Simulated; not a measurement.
**Charge state −1 of Ni_Al in Al3GaN4 (Pm)**

Wanted: the geometry of Ni_Al at charge −1 in Al3GaN4 (Pm), and the states that it brings. We take a cell of 96 host atoms with 1 Al taken out and 1 Ni put in.

Main program and level: unnamed code; plane-wave PAW DFT, PBEsol; relaxation and single points of a defect supercell at fixed charge in a uniform background.

## Step 1: Set-up

The cell holds 96 atoms: 35 Al, 12 Ga, 48 N and 1 Ni. Cell: a = 10.087 Å, b = 9.390 Å, c = 10.836 Å, α = 90.0°, β = 90.0°, γ = 90.0°. It derives from Al3GaN4 (space group Pm). Nearest the centre at fractional (0.500, 0.500, 0.417): Ni66 at 0.00 Å, N85 at 1.90 Å, N69 at 1.90 Å, N23 at 1.90 Å, N78 at 1.90 Å, Al73 at 3.10 Å, Ga68 at 3.10 Å, Ga84 at 3.10 Å. The cell carries charge −1.

The host's dielectric constants go in as inputs: (4.99, 4.79, 4.80) for the electrons alone, (9.98, 8.63, 8.67) with the ions, from a response run on this crystal (DFPT, PBEsol) at that run's own cell.

The cell's shortest repeat is 9.4 Å.

## Step 2: Relaxing the atoms, PBEsol

Random displacements of about 0.05 Å break the site symmetry at the start, so that the relaxation can reach a distorted minimum if there is one. Forces are taken at one point at (¼, ¼, ¼). The cell holds 1 electron more than the neutral one, with a uniform background that keeps it neutral on the whole.

A first try with fixed occupations did not converge (80 cycles in all, 38 s). This run has a Fermi–Dirac width of 0.01 eV.

Contents of qm1.relax_smeared/input.yaml:

```yaml
crystal:
  lattice:
    - [10.08692036, 0.0, 0.00025278]
    - [0.0, 9.39015678, 0.0]
    - [-0.00644816, 0.0, 10.83601904]
  atoms:
    - { symbol: Al, position: [0.25011429, 0.16666667, 0.08366547] }
    - { symbol: Al, position: [0.00045975, 0.16666667, 0.41740262] }
    - { symbol: Al, position: [0.00054363, 0.0, 0.16584607] }
    - { symbol: Ga, position: [0.24970976, 0.0, 0.33310101] }
    - { symbol: "N", position: [0.05558729, 0.0, 0.33316331] }
    - { symbol: "N", position: [0.06122767, 0.16666667, 0.08357752] }
    - { symbol: "N", position: [0.31256195, 0.16666667, 0.42009678] }
    - { symbol: "N", position: [0.31159516, 0.0, 0.16314772] }
    - { symbol: Al, position: [0.25011429, 0.16666667, 0.58366547] }
    - { symbol: Al, position: [0.00045975, 0.16666667, 0.91740262] }
    - { symbol: Al, position: [0.00054363, 0.0, 0.66584607] }
    - { symbol: Ga, position: [0.24970976, 0.0, 0.83310101] }
    - { symbol: "N", position: [0.05558729, 0.0, 0.83316331] }
    - { symbol: "N", position: [0.06122767, 0.16666667, 0.58357752] }
    - { symbol: "N", position: [0.31256195, 0.16666667, 0.92009678] }
    - { symbol: "N", position: [0.31159516, 0.0, 0.66314772] }
    - { symbol: Al, position: [0.25011429, 0.5, 0.08366547] }
    - { symbol: Al, position: [0.00045975, 0.5, 0.41740262] }
    - { symbol: Al, position: [0.00054363, 0.33333333, 0.16584607] }
    - { symbol: Ga, position: [0.24970976, 0.33333333, 0.33310101] }
    - { symbol: "N", position: [0.05558729, 0.33333333, 0.33316331] }
    - { symbol: "N", position: [0.06122767, 0.5, 0.08357752] }
    - { symbol: "N", position: [0.31256195, 0.5, 0.42009678] }
    - { symbol: "N", position: [0.31159516, 0.33333333, 0.16314772] }
    - { symbol: Al, position: [0.25011429, 0.5, 0.58366547] }
    - { symbol: Al, position: [0.00045975, 0.5, 0.91740262] }
    - { symbol: Al, position: [0.00054363, 0.33333333, 0.66584607] }
    - { symbol: Ga, position: [0.24970976, 0.33333333, 0.83310101] }
    - { symbol: "N", position: [0.05558729, 0.33333333, 0.83316331] }
    - { symbol: "N", position: [0.06122767, 0.5, 0.58357752] }
    - { symbol: "N", position: [0.31256195, 0.5, 0.92009678] }
    - { symbol: "N", position: [0.31159516, 0.33333333, 0.66314772] }
    - { symbol: Al, position: [0.25011429, 0.83333333, 0.08366547] }
    - { symbol: Al, position: [0.00045975, 0.83333333, 0.41740262] }
    - { symbol: Al, position: [0.00054363, 0.66666667, 0.16584607] }
    - { symbol: Ga, position: [0.24970976, 0.66666667, 0.33310101] }
    - { symbol: "N", position: [0.05558729, 0.66666667, 0.33316331] }
    - { symbol: "N", position: [0.06122767, 0.83333333, 0.08357752] }
    - { symbol: "N", position: [0.31256195, 0.83333333, 0.42009678] }
    - { symbol: "N", position: [0.31159516, 0.66666667, 0.16314772] }
    - { symbol: Al, position: [0.25011429, 0.83333333, 0.58366547] }
    - { symbol: Al, position: [0.00045975, 0.83333333, 0.91740262] }
    - { symbol: Al, position: [0.00054363, 0.66666667, 0.66584607] }
    - { symbol: Ga, position: [0.24970976, 0.66666667, 0.83310101] }
    - { symbol: "N", position: [0.05558729, 0.66666667, 0.83316331] }
    - { symbol: "N", position: [0.06122767, 0.83333333, 0.58357752] }
    - { symbol: "N", position: [0.31256195, 0.83333333, 0.92009678] }
    - { symbol: "N", position: [0.31159516, 0.66666667, 0.66314772] }
    - { symbol: Al, position: [0.75011429, 0.16666667, 0.08366547] }
    - { symbol: Al, position: [0.50045975, 0.16666667, 0.41740262] }
    - { symbol: Al, position: [0.50054363, 0.0, 0.16584607] }
    - { symbol: Ga, position: [0.74970976, 0.0, 0.33310101] }
    - { symbol: "N", position: [0.55558729, 0.0, 0.33316331] }
    - { symbol: "N", position: [0.56122767, 0.16666667, 0.08357752] }
    - { symbol: "N", position: [0.81256195, 0.16666667, 0.42009678] }
    - { symbol: "N", position: [0.81159516, 0.0, 0.16314772] }
    - { symbol: Al, position: [0.75011429, 0.16666667, 0.58366547] }
    - { symbol: Al, position: [0.50045975, 0.16666667, 0.91740262] }
    - { symbol: Al, position: [0.50054363, 0.0, 0.66584607] }
    - { symbol: Ga, position: [0.74970976, 0.0, 0.83310101] }
    - { symbol: "N", position: [0.55558729, 0.0, 0.83316331] }
    - { symbol: "N", position: [0.56122767, 0.16666667, 0.58357752] }
    - { symbol: "N", position: [0.81256195, 0.16666667, 0.92009678] }
    - { symbol: "N", position: [0.81159516, 0.0, 0.66314772] }
    - { symbol: Al, position: [0.75011429, 0.5, 0.08366547] }
    - { symbol: Ni, position: [0.50045975, 0.5, 0.41740262] }
    - { symbol: Al, position: [0.50054363, 0.33333333, 0.16584607] }
    - { symbol: Ga, position: [0.74970976, 0.33333333, 0.33310101] }
    - { symbol: "N", position: [0.55558729, 0.33333333, 0.33316331] }
    - { symbol: "N", position: [0.56122767, 0.5, 0.08357752] }
    - { symbol: "N", position: [0.81256195, 0.5, 0.42009678] }
    - { symbol: "N", position: [0.81159516, 0.33333333, 0.16314772] }
    - { symbol: Al, position: [0.75011429, 0.5, 0.58366547] }
    - { symbol: Al, position: [0.50045975, 0.5, 0.91740262] }
    - { symbol: Al, position: [0.50054363, 0.33333333, 0.66584607] }
    - { symbol: Ga, position: [0.74970976, 0.33333333, 0.83310101] }
    - { symbol: "N", position: [0.55558729, 0.33333333, 0.83316331] }
    - { symbol: "N", position: [0.56122767, 0.5, 0.58357752] }
    - { symbol: "N", position: [0.81256195, 0.5, 0.92009678] }
    - { symbol: "N", position: [0.81159516, 0.33333333, 0.66314772] }
    - { symbol: Al, position: [0.75011429, 0.83333333, 0.08366547] }
    - { symbol: Al, position: [0.50045975, 0.83333333, 0.41740262] }
    - { symbol: Al, position: [0.50054363, 0.66666667, 0.16584607] }
    - { symbol: Ga, position: [0.74970976, 0.66666667, 0.33310101] }
    - { symbol: "N", position: [0.55558729, 0.66666667, 0.33316331] }
    - { symbol: "N", position: [0.56122767, 0.83333333, 0.08357752] }
    - { symbol: "N", position: [0.81256195, 0.83333333, 0.42009678] }
    - { symbol: "N", position: [0.81159516, 0.66666667, 0.16314772] }
    - { symbol: Al, position: [0.75011429, 0.83333333, 0.58366547] }
    - { symbol: Al, position: [0.50045975, 0.83333333, 0.91740262] }
    - { symbol: Al, position: [0.50054363, 0.66666667, 0.66584607] }
    - { symbol: Ga, position: [0.74970976, 0.66666667, 0.83310101] }
    - { symbol: "N", position: [0.55558729, 0.66666667, 0.83316331] }
    - { symbol: "N", position: [0.56122767, 0.83333333, 0.58357752] }
    - { symbol: "N", position: [0.81256195, 0.83333333, 0.92009678] }
    - { symbol: "N", position: [0.81159516, 0.66666667, 0.66314772] }
  host:
    repeats: [2, 3, 2]
    atoms:
      - { symbol: Al, position: [0.50022857, 0.5, 0.16733093] }
      - { symbol: Al, position: [0.00091951, 0.5, 0.83480524] }
      # ... 6 more atoms of the perfect host
total_charge: -1
basis:
  ecutwfc: 420
  xc_grid: 2
hamiltonian:
  xc: pbesol
kpoints:
  mp_grid: { grid: [1, 1, 1], shift: [0.25, 0.25, 0.25] }
scf:
  occupations: { method: fermi_dirac, width: 0.01 }
  max_iter: 80
output:
  forces: true
  charged_corrections:
    epsilon: [4.99, 4.79, 4.8]
    static_epsilon: [9.98, 8.63, 8.67]
    defect_position: [0.50046, 0.5, 0.417403]
relax:
  f_tol: 0.02
  max_steps: 80
  random_displacement: { amplitude: 0.05, seed: 3159 }
checkpoint:
  write: "../qm1.relax_smeared.run"
  compress: false
  write_wavefunctions: true
  write_every: 100000
```

Run with:

```bash
$ dft run input.yaml --threads 4 --pin off --max-ram 14131MiB --backend cpu --events-out ev --progress --plain --runs-dir out
```

Numbers of over 12 decimals in the logs are rounded to 6 here.

What it wrote:

```text
[... repeated set-up lines and file paths are left out, and long positions are rounded to six places ...]
Engine: dft, x86_64-unknown-linux-gnu
Pseudopotentials: kind: paw
Pseudopotential: Al, paw, valence charge 3, recommended cutoff 420 eV (normal), Al.paw
Pseudopotential: Ga, paw, valence charge 13, recommended cutoff 420 eV (normal), Ga.paw
Pseudopotential: N, paw, valence charge 5, recommended cutoff 420 eV (normal), N.paw
Pseudopotential: Ni, paw, valence charge 18, recommended cutoff 420 eV (normal), Ni.paw
Functional definition: PBEsol
  exchange = pbesol_x
  correlation = pbesol_c
Crystal: 96 atoms, lattice volume = 1026.364 Å³
Basis set: ecut = 420 eV, 20007 PW (Γ), exchange–correlation on 144×128×150 points (8 copies of the dense FFT grid, shifted against one another)
Bands: 356, of which v1, the nominal top of the filled ones, is band 260 counted from 1 (259 counted from 0)
Symmetry: 1 space group operations
k-points: 1
Non-local potential: Al, projectors of the file, l = 0: 2, l = 1: 2, l = 2: 1
Non-local potential: Ga, projectors of the file, l = 0: 2, l = 1: 2, l = 2: 3, l = 3: 1
Non-local potential: N, projectors of the file, l = 0: 2, l = 1: 2, l = 2: 1
Non-local potential: Ni, projectors of the file, l = 0: 3, l = 1: 2, l = 2: 3, l = 3: 1
PAW form: soft (Blöchl's): semilocal exchange-correlation on the pseudo side does not see the compensation charge
PAW frozen core: Al, regenerated for the run's functional, and the local potential with it (the file was generated under x = pbe(κ = 0.804, μ = 0.219515), c = pbe(β = 0.066725))
PAW frozen core: Ga, regenerated for the run's functional, and the local potential with it (the file was generated under x = pbe(κ = 0.804, μ = 0.219515), c = pbe(β = 0.066725))
PAW frozen core: N, regenerated for the run's functional, and the local potential with it (the file was generated under x = pbe(κ = 0.804, μ = 0.219515), c = pbe(β = 0.066725))
PAW frozen core: Ni, regenerated for the run's functional, and the local potential with it (the file was generated under x = pbe(κ = 0.804, μ = 0.219515), c = pbe(β = 0.066725))
PAW one-centre angular grid: Al, 110 points (default); XC on 64 Gauss nodes
PAW one-centre angular grid: Ga, 590 points (default); XC on 64 Gauss nodes
PAW one-centre angular grid: N, 110 points (default); XC on 64 Gauss nodes
PAW one-centre angular grid: Ni, 590 points (default); XC on 64 Gauss nodes
Initial density: superposition of atomic densities (neutral atoms scaled as one to the charged cell's electrons: chi_scale 0, normalization atom), corrected by the library's trained network
Initial wavefunctions: pseudopotential atomic-orbital guess
Functional: x = pbesol(κ = 0.804, μ = 0.123457), c = pbesol(β = 0.046)
SCF iter   1: F=—  HF=-87351.144670 eV  |F-HF|=—  |Δ(HF+E_count)|=         —  Δρ=2.34e-2  dr2=3.51e0  ethr=1.77e-3  ⟨swp⟩=6.0  Hψ=1535  notcnv=0  defer=26
preconditioner: auto → Resta (q_TF=auto, 2.436 Å⁻¹)  ε∞=4.4  [insulator: Δε(μ)=0.172 eV  Ē_g=14.287 eV  σ=0.010 eV  W_gap=1.00  n_scr=260 (ndim 8)  ℏωp=26.2 eV  f_vac=0.000  D(μ)=0.08/eV (n_scr^D=0)  ε∞_Penn≈4.4]
SCF iter   2: F=—  HF=-87350.722055 eV  |F-HF|=—  |Δ(HF+E_count)|=   4.23e-1  Δρ=2.49e-2  dr2=1.84e0  ethr=6.75e-4  ⟨swp⟩=3.0  Hψ=678  notcnv=0  defer=88
SCF iter   3: F=—  HF=-87350.377349 eV  |F-HF|=—  |Δ(HF+E_count)|=   3.45e-1  Δρ=1.11e-2  dr2=6.46e-1  ethr=3.53e-4  ⟨swp⟩=2.0  Hψ=529  notcnv=0  defer=88
SCF iter   4: F=—  HF=-87350.309484 eV  |F-HF|=—  |Δ(HF+E_count)|=   6.79e-2  Δρ=1.45e-2  dr2=5.44e-1  ethr=1.24e-4  ⟨swp⟩=1.0  Hψ=410  notcnv=0  defer=88
SCF iter   5: F=—  HF=-87350.289080 eV  |F-HF|=—  |Δ(HF+E_count)|=   2.04e-2  Δρ=1.14e-2  dr2=3.51e-1  ethr=1.05e-4  ⟨swp⟩=1.0  Hψ=268  notcnv=0  defer=88
SCF iter   6: F=—  HF=-87350.275037 eV  |F-HF|=—  |Δ(HF+E_count)|=   1.40e-2  Δρ=1.05e-2  dr2=2.56e-1  ethr=6.75e-5  ⟨swp⟩=1.0  Hψ=268  notcnv=0  defer=88
SCF iter   7: F=—  HF=-87350.264195 eV  |F-HF|=—  |Δ(HF+E_count)|=   1.08e-2  Δρ=7.11e-3  dr2=1.46e-1  ethr=4.92e-5  ⟨swp⟩=1.0  Hψ=410  notcnv=0  defer=88
SCF iter   8: F=—  HF=-87350.299906 eV  |F-HF|=—  |Δ(HF+E_count)|=   3.57e-2  Δρ=1.87e-2  dr2=8.08e-1  ethr=2.81e-5  ⟨swp⟩=2.0  Hψ=531  notcnv=0  defer=88  recentre
SCF iter   9: F=—  HF=-87350.290166 eV  |F-HF|=—  |Δ(HF+E_count)|=   9.74e-3  Δρ=1.55e-2  dr2=6.04e-1  ethr=2.81e-5  ⟨swp⟩=1.0  Hψ=268  notcnv=0  defer=88
SCF iter  10: F=—  HF=-87350.271623 eV  |F-HF|=—  |Δ(HF+E_count)|=   1.85e-2  Δρ=1.27e-2  dr2=4.14e-1  ethr=2.81e-5  ⟨swp⟩=1.0  Hψ=268  notcnv=0  defer=88
SCF iter  11: F=—  HF=-87350.254119 eV  |F-HF|=—  |Δ(HF+E_count)|=   1.75e-2  Δρ=4.28e-3  dr2=3.22e-2  ethr=2.81e-5  ⟨swp⟩=1.0  Hψ=268  notcnv=0  defer=88
SCF iter  12: F=—  HF=-87350.252865 eV  |F-HF|=—  |Δ(HF+E_count)|=   1.25e-3  Δρ=3.26e-3  dr2=2.58e-2  ethr=6.19e-6  ⟨swp⟩=1.0  Hψ=268  notcnv=0  defer=88
SCF iter  13: F=—  HF=-87350.252005 eV  |F-HF|=—  |Δ(HF+E_count)|=   8.60e-4  Δρ=1.96e-3  dr2=9.61e-3  ethr=4.96e-6  ⟨swp⟩=1.0  Hψ=268  notcnv=0  defer=88
SCF iter  14: F=—  HF=-87350.250510 eV  |F-HF|=—  |Δ(HF+E_count)|=   1.50e-3  Δρ=6.40e-4  dr2=1.03e-3  ethr=1.85e-6  ⟨swp⟩=1.0  Hψ=268  notcnv=0  defer=88
SCF iter  15: F=—  HF=-87350.250483 eV  |F-HF|=—  |Δ(HF+E_count)|=   2.68e-5  Δρ=3.05e-4  dr2=1.78e-4  ethr=1.97e-7  ⟨swp⟩=1.0  Hψ=356  notcnv=0  defer=88
SCF iter  16: F=—  HF=-87350.250474 eV  |F-HF|=—  |Δ(HF+E_count)|=   8.82e-6  Δρ=1.06e-4  dr2=2.65e-5  ethr=3.41e-8  ⟨swp⟩=1.0  Hψ=268  notcnv=0  defer=88
SCF iter  17: F=-87350.250473 eV  HF=-87350.250473 eV  |F-HF|=2.56e-7  |Δ(HF+E_count)|=   1.07e-6  Δρ=9.62e-6  dr2=3.21e-7  ethr=1.92e-9  ⟨swp⟩=2.0  Hψ=888  notcnv=0
SCF 1 converged in 17 iterations: F = -87350.250473 eV  dr2 = 3.21e-7
  greatest PAW one-centre occupation: 1.001 electrons in one spin orbital (limit 2), on the Ni atom at site 65 (counted from 0), in its partial waves of l = 1
relax step   1: F+E_penalty+E_count = -87350.25047292 eV  Δ(F+E_penalty+E_count) = +0.000e0 eV  max|allowed force component| = 2.808e0 eV/Å  Δτ_max = 0.0000 Å  (17 SCF iters, dr2 threshold 1.00e-5 eV, accepted)
[... the SCF cycles and remarks between the steps are left out from here to the last step ...]
relax step   2: F+E_penalty+E_count = -87352.32786169 eV  Δ(F+E_penalty+E_count) = -2.077e0 eV  max|allowed force component| = 1.633e0 eV/Å  Δτ_max = 0.0633 Å  (14 SCF iters, dr2 threshold 1.00e-4 eV, accepted)
relax step   3: F+E_penalty+E_count = -87353.33691185 eV  Δ(F+E_penalty+E_count) = -1.009e0 eV  max|allowed force component| = 1.336e-1 eV/Å  Δτ_max = 0.0958 Å  (17 SCF iters, dr2 threshold 1.00e-4 eV, accepted)
relax step   4: F+E_penalty+E_count = -87353.34712063 eV  Δ(F+E_penalty+E_count) = -1.021e-2 eV  max|allowed force component| = 8.079e-2 eV/Å  Δτ_max = 0.0105 Å  (16 SCF iters, dr2 threshold 1.12e-6 eV, accepted)
relax step   5: F+E_penalty+E_count = -87353.34808564 eV  Δ(F+E_penalty+E_count) = -9.650e-4 eV  max|allowed force component| = 4.924e-2 eV/Å  Δτ_max = 0.0062 Å  (14 SCF iters, dr2 threshold 4.08e-7 eV, accepted)
relax step   6: F+E_penalty+E_count = -87353.34832916 eV  Δ(F+E_penalty+E_count) = -2.435e-4 eV  max|allowed force component| = 1.441e-2 eV/Å  Δτ_max = 0.0166 Å  (16 SCF iters, dr2 threshold 8.86e-7 eV, accepted)
iter 1 solved again at ethr=1.11e-10 eV; its pass at ethr=3.10e-3 eV (dr2=5.75e-7 eV) is discarded
SCF iter   1: F=—  HF=-87353.350691 eV  |F-HF|=—  |Δ(HF+E_count)|=         —  Δρ=1.42e-5  dr2=6.23e-7  ethr=1.11e-10  ⟨swp⟩=2.0  Hψ=1081  notcnv=0  defer=91
SCF iter   2: F=—  HF=-87353.348330 eV  |F-HF|=—  |Δ(HF+E_count)|=   2.36e-3  Δρ=1.02e-4  dr2=2.18e-5  ethr=1.11e-10  ⟨swp⟩=3.0  Hψ=527  notcnv=0  defer=91
SCF iter   3: F=—  HF=-87353.348330 eV  |F-HF|=—  |Δ(HF+E_count)|=   8.53e-7  Δρ=1.73e-5  dr2=7.02e-7  ethr=1.11e-10  ⟨swp⟩=2.0  Hψ=526  notcnv=0  defer=91
SCF iter   4: F=—  HF=-87353.348330 eV  |F-HF|=—  |Δ(HF+E_count)|=   1.81e-8  Δρ=9.88e-6  dr2=2.89e-7  ethr=1.11e-10  ⟨swp⟩=1.0  Hψ=265  notcnv=0  defer=91
iter 5 did not close the SCF: its close was put off for the readings that it lacked (scf_convergence_deferred on its scf_iter line)
SCF iter   5: F=-87353.348329 eV  HF=-87353.348330 eV  |F-HF|=3.64e-8  |Δ(HF+E_count)|=   1.10e-8  Δρ=2.77e-6  dr2=4.90e-8  ethr=5.56e-11  ⟨swp⟩=1.0  Hψ=265  notcnv=0  defer=91
SCF iter   6: F=—  HF=-87353.348330 eV  |F-HF|=—  |Δ(HF+E_count)|=   1.11e-8  Δρ=1.32e-5  dr2=3.58e-7  ethr=9.43e-12  ⟨swp⟩=2.0  Hψ=526  notcnv=0  defer=91  recentre
SCF iter   7: F=-87353.348329 eV  HF=-87353.348330 eV  |F-HF|=6.70e-8  |Δ(HF+E_count)|=   1.49e-8  Δρ=4.93e-6  dr2=8.03e-8  ethr=9.43e-12  ⟨swp⟩=2.0  Hψ=886  notcnv=0
SCF 7 converged in 7 iterations: F = -87353.348329 eV  dr2 = 8.03e-8
relax step   7: F+E_penalty+E_count = -87353.34832946 eV  Δ(F+E_penalty+E_count) = -3.022e-7 eV  max|allowed force component| = 1.450e-2 eV/Å  Δτ_max = 0.0000 Å  (7 SCF iters, accepted)
NSCF: frozen V_eff on 1 k-points
the band table was solved once a step of the walk had ended and its energy, with any forces and stress, was formed, with the checks that follow a solve (1472 applications of the Hamiltonian). They found nothing against the state; [...]
SCF converged after 7 iterations
Free energy (F): -87353.348329 eV
Harris-Foulkes:  -87353.348330 eV  (|F-HF|=6.70e-8)
Internal energy: -87353.322830 eV  (E = F + TS)
E sigma→0 (E₀):  -87353.335580 eV
Entropy (-TS):   -0.025499 eV (-0.266 meV/atom)
Fermi energy:    9.605512 eV
--- Per-component energies (eV) ---
  E_band       = -137.945296
  E_kinetic    = 8941.610376
  E_local      = -43907.378857  (includes V_loc(G=0)·N_el)
  E_nonlocal   = 8345.079131
  E_hartree    = 19326.571887
  E_xc         = -5208.337829
  E_vxc        = -5563.225230  (∫ρ·V_xc dr)
  E_paw        = -46853.140054  (= ΣΔE_a)
  E_vpaw       = -6607.164608  (= ΣTr[D̂ρ^β])
  E_aug_tail   = 0.004060  (compensation charges beyond the density's cutoff)
  E_ewald      = -28010.303177
  E_core_change = 12.571632  (= ΣΔE_core)
  E_smearing   = -0.025499  (= −TS)
  E_closure    = 0.000000  (closes the sum)
  E_deformation_potential = -17.439159  (in the stress; not in F)
  Σ components = -87353.348329   (vs F -87353.348329, Δ=0.00e0)
--- Forces (eV/Å), atoms counted from 1 ---
  atom   1  Al     0.00003041     0.00028150     0.00085286
  atom   2  Al    -0.00031966    -0.00012595    -0.00140239
  [... 17 atoms left out ...]
  atom  20  Ga     0.00125627    -0.00521848     0.00153603
  [... 2 atoms left out ...]
  atom  23  N      0.00688945     0.00001008     0.00503125
  [... 1 atom left out ...]
  atom  25  Al     0.00150689    -0.00106749     0.00159837
  [... 40 atoms left out ...]
  atom  66  Ni    -0.00021524     0.00149086    -0.01449728
  [... 1 atom left out ...]
  atom  68  Ga    -0.00591684     0.00132171    -0.00064451
  atom  69  N     -0.00274158    -0.00397656     0.00314316
  [... 3 atoms left out ...]
  atom  73  Al    -0.00179584    -0.00002425     0.00070906
  [... 4 atoms left out ...]
  atom  78  N      0.00069864    -0.00099601    -0.00640108
  [... 5 atoms left out ...]
  atom  84  Ga    -0.00870644    -0.00254664    -0.00012754
  atom  85  N     -0.00474442     0.00282569     0.00299537
  [... 11 atoms left out ...]
  max |Σ_I F_I| component: 3.06e-4 eV/Å
--- Charged-cell corrections in eV (Makov–Payne, q = -1.000 e, ε = [9.980, 8.630, 8.670]) ---
  F (periodic)     = -87353.348329  (uncorrected; the corrections below are reported, never added to it)
  E_corr1          = +0.221687  (monopole, q²α_M/2ε̄L, of the cell on which ε is isotropic)
  F Makov-Payne    = -87353.126643  (F + E_corr1; no measured alignment; for a localised charge, not one spread in a band: unchecked)
  no potential alignment in this run, which stands beside a crystal: run the host's input off dft write-host-input, and read the two finished runs by dft place-levels (neither reads a slab, a wire or a sheet, whose cell leaves a vacuum)
--- Band table (eV) ---
  k-point 0: bands = ["-92.9962", "-53.7365", "-53.4923", "-53.4221", [... 348 left out ...] "17.5197", "17.5558", "17.5646", "17.6148"]
--- Relaxed structure (7 steps of the walk, 7 accepted, 0 SCFs on fresh bases) ---
  F+E_penalty+E_count = -87353.34832946 eV   max|allowed force component| = 1.450e-2 eV/Å
  atoms:
    - { symbol: Al, position: [0.250325, 0.166634, 0.083991] }
    - { symbol: Al, position: [0.000666, 0.167035, 0.417485] }
    [... 17 atoms left out ...]
    - { symbol: Ga, position: [0.251241, 0.334009, 0.333014] }
    [... 2 atoms left out ...]
    - { symbol: N, position: [0.306560, 0.500196, 0.419150] }
    [... 1 atom left out ...]
    - { symbol: Al, position: [0.252517, 0.500188, 0.583221] }
    [... 40 atoms left out ...]
    - { symbol: Ni, position: [0.500858, 0.500248, 0.421194] }
    [... 1 atom left out ...]
    - { symbol: Ga, position: [0.747642, 0.334212, 0.333908] }
    - { symbol: N, position: [0.557319, 0.325719, 0.329161] }
    [... 3 atoms left out ...]
    - { symbol: Al, position: [0.749588, 0.500238, 0.584241] }
    [... 4 atoms left out ...]
    - { symbol: N, position: [0.565307, 0.500226, 0.595732] }
    [... 5 atoms left out ...]
    - { symbol: Ga, position: [0.747826, 0.666417, 0.333881] }
    - { symbol: N, position: [0.557534, 0.674828, 0.329202] }
    [... 11 atoms left out ...]
```

Wall time 89 s (4 threads of Intel Xeon 6975P-C (Granite Rapids), shared host); peak memory 2.3 GiB; 5.4 min of CPU time.

(Part 1 of 2 ends here.)

[Logs are printed without paths, hosts, clocks, repeated set-up lines and the standing remarks that a program may print on its own settings, such as how far it seeks lower states.]

[Hosts, paths, dates, database ids (printed as entryN), source tags and the programs' standing remarks are cut or masked in the printed files.]

[A defect's name tells the site on which it was built; relaxed atoms can leave that site.]

[For some hosts the program warned that the k-mesh of the response run may be too coarse for force constants and the static dielectric constant; such warnings are not shown here.]
